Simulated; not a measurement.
# ZrN (Fm-3m): electron–phonon coupling and resistivity, part 2 of 3

Aim: how strongly do electrons couple to phonons in ZrN (Fm-3m), and what resistivity does that give?

DFT PBE, scalar-relativistic, plane waves, PAW; PAW set soft_1.

So far. Step 2 (Relaxing cell and atoms): The largest force is now zero by symmetry and the largest stress component 0.010 GPa, small enough for phonons. The relaxed cell has a = 4.595 Å (conventional setting).

## 3. Electron–phonon run: q 2×2×2, k 6×6×6, scattering 12×12×12

A first run on coarse meshes.

input.yaml

```yaml
crystal:
  lattice:
    - [0.0, 2.2973749649, 2.2973749649]
    - [2.2973749649, 0.0, 2.2973749649]
    - [2.2973749649, 2.2973749649, 0.0]
  atoms:
    - { symbol: Zr, position: [0.5, 0.5, 0.5] }
    - { symbol: "N", position: [0.0, 0.0, 0.0] }
kpoints:
  mp_grid: { grid: [6, 6, 6] }
hamiltonian:
  xc: pbe
  pseudopotentials: { kind: paw, paw: { folder: soft_1 } }
scf:
  occupations: { method: methfessel_paxton, width: 0.2 }
output:
  eigenvalues: true
phonons:
  method: dfpt
  qmesh: [2, 2, 2]
  temperatures: { t_max: 1000, t_step: 50 }
  qpath:
    path:
      - [[0.0, 0.0, 0.0], [0.5, 0.0, 0.5], [0.625, 0.25, 0.625]]
      - [[0.375, 0.375, 0.75], [0.0, 0.0, 0.0], [0.5, 0.5, 0.5], [0.5, 0.25, 0.75], [0.5, 0.0, 0.5]]
    npoints: 10
  electrical_resistivity:
    mesh: [12, 12, 12]
    temperatures: [20.0, 50.0, 80.0, 100.0, 150.0, 200.0, 273.0, 300.0, 400.0, 500.0, 600.0, 800.0]
  superconductivity: { mesh: [12, 12, 12], eliashberg_equations: false }
  electron_occupations: "off"
```

Launch:

```
dft run input.yaml --threads 8 --pin off --max-ram 20480MiB --backend cpu --events-out ev --progress --plain --runs-dir out
```

Numbers of over 12 decimals in the logs are rounded to 6 here.

The log of the run:

```text
[...]
Crystal: 2 atoms, lattice volume = 24.251 Å³
Basis set: ecut = 420 eV, 459 PW (Γ), exchange–correlation on 48×48×48 points (8 copies of the dense FFT grid, shifted against one another)
Bands: 13, of which v1, the nominal top of the filled ones, is band 9 counted from 1 (8 counted from 0)
Symmetry: 48 space group operations
k-points: 16 of 216
[...]
SCF iter   1: F=—  HF=-4571.459294 eV  |F-HF|=—  |Δ(HF+E_count)|=         —  Δρ=4.42e-2  dr2=6.00e-1  ethr=3.10e-3  ⟨swp⟩=4.8  Hψ=990  notcnv=0
[...]
SCF iter   8: F=-4571.365061 eV  HF=-4571.365061 eV  |F-HF|=1.82e-12  |Δ(HF+E_count)|=  9.09e-13  S|Δr|=    0.00e0  Δρ=2.09e-8  dr2=5.18e-14  ethr=1.00e-12  ⟨swp⟩=5.8  Hψ=812  notcnv=0
SCF 1 converged in 8 iterations: F = -4571.365061 eV  dr2 = 5.18e-14
[...]
phonons: the bands overlap, so this run is a metal and interpolates without the dipole-dipole term. If the crystal is really an insulator or semiconductor, its LO-TO splitting is missing
NSCF: frozen V_eff on 16 k-points
[...]
DFPT response loops at q = (0, 0, 0) (fractional): preconditioner auto → Kerker (q_TF=auto, 2.571 Å⁻¹) (partly filled bands, converged f_vac=0.000); β = 1.00, the filter's whole step (`scf.mixing.beta` (0.50) is not read by the response loops under this deck's `scf.mixing.preconditioner`; to damp them name `kerker` or `kerker_dos`, under which they read `scf.mixing.beta`, and type it under 1.00, their step now; both keys bind the ground state too); Broyden in place of MSR1
[...]
SCF iter   1: F=—  HF=-4571.459294 eV  |F-HF|=—  |Δ(HF+E_count)|=         —  Δρ=4.42e-2  dr2=6.00e-1  ethr=3.10e-3  ⟨swp⟩=4.8  Hψ=990  notcnv=0
[...]
SCF iter   8: F=-4571.365061 eV  HF=-4571.365061 eV  |F-HF|=1.82e-12  |Δ(HF+E_count)|=  9.09e-13  S|Δr|=    0.00e0  Δρ=2.10e-8  dr2=5.23e-14  ethr=1.00e-12  ⟨swp⟩=2.0  Hψ=411  notcnv=0
SCF 2 converged in 8 iterations: F = -4571.365061 eV  dr2 = 5.23e-14
[...]
SCF converged after 8 iterations
Stability not checked: this state was not tested for a lower state beside it, because cold or Methfessel-Paxton smearing, or corrected tetrahedra, fill the levels in a way that the test cannot read (fill_not_monotonic; see scf.lower_state_search)
Free energy (F): -4571.365061 eV
[...]
Internal energy: -4571.364249 eV  (E = F + TS)
E sigma→0 (E₀):  -4571.364858 eV
Entropy (-TS):   -0.000812 eV (-0.406 meV/atom)
Fermi energy:    17.710235 eV
[...]
--- Band table (eV; the first three rows and the last of 16) ---
  k-point 0: bands = [... 5 lower, 14.9004, 14.9004, 14.9004, 17.1231, 17.1231, 17.1231, 19.0877, 19.0877]
  k-point 1: bands = [... 5 lower, 13.1517, 13.7274, 13.7274, 17.6647, 17.8459, 17.8459, 20.7740, 20.7740]
  k-point 2: bands = [... 5 lower, 10.8890, 12.3746, 12.3746, 18.8909, 19.4632, 19.4632, 23.2196, 23.5866]
  k-point 15: bands = [... 5 lower, 12.6192, 12.8267, 12.9641, 16.8706, 20.1927, 21.9365, 22.0088, 23.1554]
--- Phonons (Γ-DFPT): 2 representative perturbations + reference (Σ response iterations 8) ---
  ASR residual: 1.975e-5 → 0.000e0 eV/Å²; symmetrization residual: 7.323e-8 eV/Å²
  ASR residual per site (eV/Å²): 4.42e-6 1.98e-5
  Γ frequencies (cm⁻¹): 0.00 0.00 0.00 470.62 470.62 470.62
--- Phonons (arbitrary-q DFPT): 3 irreducible q on the 2×2×2 mesh ---
  q = [0.0000, 0.0000, 0.0000] (star 1, of the zone-centre solve; hermiticity 1.48e-8, symmetrization 3.02e-14): -0.00 0.00 0.00 470.62 470.62 470.62
  q = [0.0000, 0.0000, -0.5000] (star 4, 2 solved perturbations on 68 of 216 k-point pairs; hermiticity 8.82e-14, symmetrization 2.04e-14): 157.41 157.41 216.43 482.08 489.16 489.16
  q = [0.0000, -0.5000, -0.5000] (star 3, 4 solved perturbations in 152 linear systems a pass and spin channel, the states on 46 of 216 k-point pairs; hermiticity 5.99e-9, symmetrization 2.48e-14): 194.40 194.40 226.71 442.04 471.88 471.88
  sum rule: each row above includes the acoustic sum rule's correction from the zone centre's row sums; it moved no ω² by more than (0.62 cm⁻¹)²
  mesh force constants: q→R imaginary residual 2.27e-17; ASR residual 1.975e-5 → 0.000e0 eV/Å²; symmetrization residual 1.599e-14 eV/Å²
  interpolated dispersion: 62 rows × 6 modes
  density of states and harmonic sums: on the 24×24×24 q-mesh, interpolated from the force constants of a 2×2×2 supercell (no non-analytic term)
  largest difference from the sums on the solved wave vectors: F 6.37e-2 eV, S 9.60e-5 and C_V 3.23e-5 eV/K
  zero-point energy: 0.121199 eV/cell   skipped modes (ω ≤ 0): 3   left out of the sums: 3.62e-5 of the cell's modes: C_V's classical limit lies that fraction below 3 k_B per atom; for a crystal, a wire or a layer, F and S can be off by more, and a phonons.interpolated_qmesh denser along its periods is the remedy for the sampling
--- Electrical resistivity: potentials and phonons of a 2×2×2 supercell ---
  scattering by harmonic phonons alone, with no dipole-dipole term; scattering by other electrons, impurities, surfaces and spin disorder is left out, and so is spin–orbit coupling
  the resistivity is that of a variational response, whose dependence on the energy is improved iteratively
  at the Fermi level of each mesh (of a tensor a third of its trace):
           mesh   spin    states/(eV spin)  plasma energy (eV)         λ      λ_tr    ħω_log (meV)
       12×12×12                     0.3344              8.2101    0.6536    0.8020          33.199
          6×6×6                     0.3210              7.1752    0.6033    0.7263          32.656
          3×3×3                     0.2316              6.7432    0.3821    0.4564          31.787
  resistivity on the deck's mesh, µΩ·cm:
     T (K)       trace/3  mesh converged            xx            yy            zz    lowest order   relaxation time
     20.00     3.3087e-4              no     3.3087e-4     3.3087e-4     3.3087e-4       8.1044e-4         7.5483e-4
     50.00     9.4645e-2              no     9.4645e-2     9.4645e-2     9.4645e-2       1.9186e-1         1.0333e-1
     80.00     6.7092e-1              no     6.7092e-1     6.7092e-1     6.7092e-1       9.6756e-1         6.3641e-1
    100.00      1.3444e0              no      1.3444e0      1.3444e0      1.3444e0        1.7036e0          1.2000e0
    150.00      3.5630e0              no      3.5630e0      3.5630e0      3.5630e0        3.9786e0          3.0101e0
    200.00      6.1688e0              no      6.1688e0      6.1688e0      6.1688e0        6.5840e0          5.1618e0
    273.00      1.0183e1              no      1.0183e1      1.0183e1      1.0183e1        1.0542e1          8.5098e0
    300.00      1.1667e1              no      1.1667e1      1.1667e1      1.1667e1        1.2005e1          9.7532e0
    400.00      1.7058e1              no      1.7058e1      1.7058e1      1.7058e1        1.7350e1          1.4283e1
    500.00      2.2290e1              no      2.2290e1      2.2290e1      2.2290e1        2.2581e1          1.8687e1
    600.00      2.7411e1              no      2.7411e1      2.7411e1      2.7411e1        2.7726e1          2.3000e1
    800.00      3.7436e1              no      3.7436e1      3.7436e1      3.7436e1        3.7838e1          3.1440e1
  mean free path at 20 K (of a tensor a third of its trace): 267414 nm by what each carries, 224387 by the Fermi surface alone
  Hall coefficient in a weak field at 20 K (a third of the trace): -1.423e-10 m³/C (as a tensor it moves by 14.4 % between the two finest meshes); by each state's relaxation time: -1.643e-10 m³/C; by a constant relaxation time: -1.244e-10 m³/C
[...]
the resistivity times a path that all electrons share, by the Fermi surface of the deck's mesh alone (a third of the trace): 7.424e-16 Ω·m²
  not converged in the mesh (λ; λ_tr; the resistivity at 20 K by 28.74 %; the resistivity at 50 K by 25.94 %; the resistivity at 80 K by 23.43 %; the resistivity at 100 K by 21.35 %; the resistivity at 150 K by 18.81 %; the resistivity at 200 K by 17.89 %; the resistivity at 273 K by 17.27 %; the resistivity at 300 K by 17.13 %; the resistivity at 400 K by 16.77 %; the resistivity at 500 K by 16.54 %; the resistivity [...]
  vibrations of 8 cells: unjudged by the run; compare a larger repeat
  the changes of the potential over all sites missed a rigid shift's by 0.00 % (the site terms' by 0.01 %)
  between the force constants' wavevectors the phonons are obtained by Fourier interpolation alone: phonons.electron_occupations is off
--- Superconductivity: potentials and phonons of a 2×2×2 supercell ---
  pairing by harmonic phonons, in the closed forms alone; spin fluctuations are left out, and so is spin–orbit coupling
           mesh         λ    ħω_log (meV)  μ* declared at (meV)
       12×12×12    0.6536          33.199               41.509
          6×6×6    0.6033          32.656               40.921
          3×3×3    0.3821          31.787               38.573
  λ by the species' shares of the modes' patterns: Zr 0.3857, N 0.2679
  transition temperature on the deck's mesh (K), isotropic and anisotropic, restricted to the Fermi surface (FSR) and over the full bandwidth (FBW), and the last with the density of states resolved in a narrower window:
        μ*   McMillan   Allen–Dynes      iso. FSR      iso. FBW    aniso. FSR    aniso. FBW  narrow window
      0.08     13.381        13.900             -             -             -             -              -
      0.10     11.243        11.638             -             -             -             -              -
      0.12      9.258         9.555             -             -             -             -              -
      0.13      8.328         8.584             -             -             -             -              -
      0.14      7.444         7.662             -             -             -             -              -
      0.16      5.816         5.973             -             -             -             -              -
      0.20      3.175         3.249             -             -             -             -              -
  not judged without the Eliashberg equations: between neighbouring meshes, the two finest first, λ moves by 7.69 % and 36.68 %
  vibrations of 8 cells: unjudged by the run; compare a larger repeat
[...]
```

It took 11 s on 8 threads of Arm Neoverse V1, shared host; peak memory 0.48 GiB; 63 s of CPU time.

In the SCF lines HF is the Harris–Foulkes energy and dr2 the Hartree energy of the density residual, in eV; the loop may stop once dr2 is under the threshold and the program's other checks hold. Hψ counts applications of the Hamiltonian.

This step gave:

```
zero point energy                                                              : 0.1212 eV/cell
share of imaginary modes in the plain interpolation between solved wavevectors : 0
highest frequency, solved or plainly interpolated                              : 489.2 cm⁻¹
Debye temperature (second moment)                                              : 667 K
resistivity at 300 K                                                           : 11.67 μΩ cm
coupling constant λ                                                            : 0.6536
density of states at the Fermi level                                           : 0.3344 states/eV a spin and cell
log mean phonon energy ħω_log                                                  : 33.2 meV
transport coupling constant λ_tr                                               : 0.802, 0.802, 0.802 (xx, yy, zz)
Drude plasma energy                                                            : 8.21, 8.21, 8.21 eV (xx, yy, zz)
resistivity times mean free path                                               : 7.424, 7.424, 7.424 × 10⁻¹⁶ Ω m² (xx, yy, zz)
second-moment phonon energy ħω₂                                                : 41.51 meV
coupling λ by branch                                                           : 0.0708, 0.0929, 0.225, 0.123, 0.0772, 0.0654 (branches by rank of frequency)
```

Phonon-limited, linearised Boltzmann equation on a 12x12x12 mesh. Resistivity, along x against temperature:

| temperature (K) | resistivity, along x (μΩ cm) |
| --- | --- |
| 20 | 3.3e-4 |
| 50 | 0.0946 |
| 80 | 0.671 |
| 100 | 1.34 |
| 150 | 3.56 |
| 200 | 6.17 |
| 273 | 10.2 |
| 300 | 11.7 |
| 400 | 17.1 |
| 500 | 22.3 |
| 600 | 27.4 |
| 800 | 37.4 |

By its own test the run is not converged in the mesh. λ = 0.654 and 11.7 μΩ cm at 300 K. The run's own test puts 17 % between its two finest meshes on the component of the resistivity at 300 K that moves most, so it is not converged.

## 4. Electron–phonon run: q 3×3×3, k 9×9×9, scattering 12×12×12

The next rung changes the q mesh, which sets the reach of the force constants and couplings; the k mesh of the density and its response; the phonon self-energy between the q points, now taken in.

input.yaml, the sections that differ from step 3:

```yaml
kpoints:
  mp_grid: { grid: [9, 9, 9] }
phonons:
  method: dfpt
  qmesh: [3, 3, 3]
  temperatures: { t_max: 1000, t_step: 50 }
  qpath:
    path:
      - [[0.0, 0.0, 0.0], [0.5, 0.0, 0.5], [0.625, 0.25, 0.625]]
      - [[0.375, 0.375, 0.75], [0.0, 0.0, 0.0], [0.5, 0.5, 0.5], [0.5, 0.25, 0.75], [0.5, 0.0, 0.5]]
    npoints: 10
  electrical_resistivity:
    mesh: [12, 12, 12]
    temperatures: [20.0, 50.0, 80.0, 100.0, 150.0, 200.0, 273.0, 300.0, 400.0, 500.0, 600.0, 800.0]
  superconductivity: { mesh: [12, 12, 12] }
# crystal, hamiltonian, scf, output: as in step 3
```

The log of the run:

```text
[...]
Crystal: 2 atoms, lattice volume = 24.251 Å³
Basis set: ecut = 420 eV, 459 PW (Γ), exchange–correlation on 48×48×48 points (8 copies of the dense FFT grid, shifted against one another)
Bands: 13, of which v1, the nominal top of the filled ones, is band 9 counted from 1 (8 counted from 0)
Symmetry: 48 space group operations
k-points: 35 of 729
[...]
gaps at the Fermi level over the full bandwidth under μ* = 0.1, 3.249 K: 1.336 to 2.401 meV
[...]
not converged in the mesh (λ, the transition temperature): between neighbouring meshes, the two finest first, λ moves by 6.32 % and 36.82 % and the anisotropic transition temperature over the full bandwidth at μ* = 0.13 by 16.20 % and 84.03 %; converged means that the two finest part by at most 2.00 % and 5.00 %
  vibrations of 27 cells: unjudged by the run; compare a larger repeat
[...]
[key lines of the parts left out:]
SCF converged after 9 iterations
Free energy (F): -4571.340200 eV
Fermi energy:    17.500987 eV
```

Wall time 54 s (8 threads); peak memory 2.4 GiB; 6.6 min of CPU time.

Numbers from this step:

| Quantity | Value |
| --- | --- |
| zero point energy | 0.1197 eV/cell |
| highest frequency, solved or plainly interpolated | 499.8 cm⁻¹ |
| Debye temperature (second moment) | 659 K |
| resistivity at 300 K | 14.22 μΩ cm |
| coupling constant λ | 0.7216 |
| log mean phonon energy ħω_log | 30.45 meV |
| transport coupling constant λ_tr | 0.9458, 0.9458, 0.9458 (xx, yy, zz) |
| Drude plasma energy | 8.212, 8.212, 8.212 eV (xx, yy, zz) |
| resistivity times mean free path | 7.428, 7.428, 7.428 × 10⁻¹⁶ Ω m² (xx, yy, zz) |
| second-moment phonon energy ħω₂ | 38.85 meV |
| coupling λ by branch | 0.196, 0.0968, 0.177, 0.0836, 0.0869, 0.0816 (branches by rank of frequency) |

Resistivity, by row:

| T (K) | ρ_xx (μΩ cm) | ρ_yy | ρ_zz | ρ by Ziman's lowest order, mean | ρ by relaxation times, mean | within 2 % of the coarser mesh |
| --- | --- | --- | --- | --- | --- | --- |
| 20 | 2.68e-4 | 2.68e-4 | 2.68e-4 | 0.001171 | 3.21e-4 | no |
| 50 | 0.1528 | 0.1528 | 0.1528 | 0.3368 | 0.1555 | no |
| 80 | 1.034 | 1.034 | 1.034 | 1.454 | 0.8813 | no |
| 100 | 1.979 | 1.979 | 1.979 | 2.425 | 1.589 | no |
| 150 | 4.794 | 4.794 | 4.794 | 5.238 | 3.719 | no |
| 200 | 7.882 | 7.882 | 7.882 | 8.324 | 6.138 | no |
| 273 | 12.51 | 12.51 | 12.51 | 12.93 | 9.826 | no |
| 300 | 14.22 | 14.22 | 14.22 | 14.63 | 11.19 | no |
| 400 | 20.4 | 20.4 | 20.4 | 20.83 | 16.15 | no |
| 500 | 26.42 | 26.42 | 26.42 | 26.91 | 20.98 | no |
| 600 | 32.33 | 32.33 | 32.33 | 32.89 | 25.72 | no |
| 800 | 43.91 | 43.91 | 43.91 | 44.65 | 35 | no |

The run reports squared frequencies that differ by up to 25 % between the solve mesh and the fine mesh. By its own test the run is not converged in the mesh. λ = 0.722 and 14.2 μΩ cm at 300 K, against 0.654 and 11.7 in the run with q 2×2×2, k 6×6×6, scattering 12×12×12 (+10.4 % and +21.9 %). N(E_F) moves by +0.0 % and the coupling-weighted phonon energy by -6.4 %; λ goes as N/ω², which would give +14.1 % if the matrix elements stayed. The run's own test puts 16 % between its two finest meshes on the component of the resistivity at 300 K that moves most.

## 5. Coupling and resistivity: q 4×4×4, k 12×12×12, scattering 16×16×16

The next rung changes the q mesh, which sets the reach of the force constants and couplings; the k mesh of the density and its response; the scattering mesh, which samples the Fermi surface.

input.yaml, the sections that differ from step 4:

```yaml
kpoints:
  mp_grid: { grid: [12, 12, 12] }
phonons:
  method: dfpt
  qmesh: [4, 4, 4]
  temperatures: { t_max: 1000, t_step: 50 }
  qpath:
    path:
      - [[0.0, 0.0, 0.0], [0.5, 0.0, 0.5], [0.625, 0.25, 0.625]]
      - [[0.375, 0.375, 0.75], [0.0, 0.0, 0.0], [0.5, 0.5, 0.5], [0.5, 0.25, 0.75], [0.5, 0.0, 0.5]]
    npoints: 10
  electrical_resistivity:
    mesh: [16, 16, 16]
    temperatures: [20.0, 50.0, 80.0, 100.0, 150.0, 200.0, 273.0, 300.0, 400.0, 500.0, 600.0, 800.0]
  superconductivity: { mesh: [16, 16, 16] }
# crystal, hamiltonian, scf, output: as in step 4
```

The log of the run:

```text
[...]
Crystal: 2 atoms, lattice volume = 24.251 Å³
Basis set: ecut = 420 eV, 459 PW (Γ), exchange–correlation on 48×48×48 points (8 copies of the dense FFT grid, shifted against one another)
Bands: 13, of which v1, the nominal top of the filled ones, is band 9 counted from 1 (8 counted from 0)
Symmetry: 48 space group operations
k-points: 72 of 1728
[...]
0.13     11.345        11.785        10.364        10.363        10.939        10.947         10.944
      0.14     10.399        10.785         9.380         9.379         9.947         9.953          9.951
      0.16      8.609         8.903         7.578         7.574         8.121         8.123          8.124
      0.20      5.488         5.648         4.636         4.625         5.113         5.103          5.111
[...]
vibrations of 64 cells: unjudged by the run; compare a larger repeat
[...]
[key lines of the parts left out:]
SCF converged after 9 iterations
Free energy (F): -4571.340679 eV
Fermi energy:    17.534261 eV
```

Wall time 3.2 min (8 threads); peak memory 4.5 GiB.

This step gave:

```yaml
zero_point_energy: 0.1221 eV/cell
highest_frequency_solved_or_plainly_interpolated: 513.2 cm⁻¹
debye_temperature_second_moment: 671 K
coupling_constant_lambda: 0.7519
density_of_states_at_the_fermi_level: 0.3445 states/eV a spin and cell
log_mean_phonon_energy_omega_log: 30.13 meV
transport_coupling_constant_lambda_tr: 0.9851, 0.9851, 0.9851 (xx, yy, zz)
drude_plasma_energy: 8.341, 8.341, 8.341 eV (xx, yy, zz)
resistivity_times_mean_free_path: 7.204, 7.204, 7.204 × 10⁻¹⁶ Ω m² (xx, yy, zz)
second_moment_phonon_energy_omega: 38.63 meV
coupling_lambda_by_branch: 0.208, 0.101, 0.184, 0.0877, 0.0888, 0.0823 (branches by rank of frequency)
```

Resistivity, by row:

| T (K) | ρ_xx (μΩ cm) | ρ_yy | ρ_zz | ρ by Ziman's lowest order, mean | ρ by relaxation times, mean | within 2 % of the coarser mesh |
| --- | --- | --- | --- | --- | --- | --- |
| 20 | 2.91e-4 | 2.91e-4 | 2.91e-4 | 0.001318 | 3.77e-4 | no |
| 50 | 0.1572 | 0.1572 | 0.1572 | 0.3435 | 0.1597 | no |
| 80 | 1.051 | 1.051 | 1.051 | 1.471 | 0.8986 | no |
| 100 | 2.002 | 2.002 | 2.002 | 2.449 | 1.616 | no |
| 150 | 4.829 | 4.829 | 4.829 | 5.269 | 3.769 | no |
| 200 | 7.919 | 7.919 | 7.919 | 8.349 | 6.198 | no |
| 273 | 12.53 | 12.53 | 12.53 | 12.93 | 9.88 | no |
| 300 | 14.22 | 14.22 | 14.22 | 14.61 | 11.23 | no |
| 400 | 20.33 | 20.33 | 20.33 | 20.72 | 16.14 | no |
| 500 | 26.25 | 26.25 | 26.25 | 26.69 | 20.9 | no |
| 600 | 32.04 | 32.04 | 32.04 | 32.55 | 25.55 | no |
| 800 | 43.4 | 43.4 | 43.4 | 44.08 | 34.65 | no |

The run reports squared frequencies that differ by up to 29 % between the solve mesh and the fine mesh. By its own test the run is not converged in the mesh. λ = 0.752 and 14.2 μΩ cm at 300 K, against 0.722 and 14.2 in the run with q 3×3×3, k 9×9×9, scattering 12×12×12 (+4.2 % and +0.0 %).

(Part 2 of 3 ends here.)

[Logs are printed without paths, hosts, clocks, repeated set-up lines and the standing remarks that a program may print on its own settings, such as how far it seeks lower states.]

[Hosts, paths, dates, database ids (printed as entryN), source tags and the programs' standing remarks are cut or masked in the printed files.]
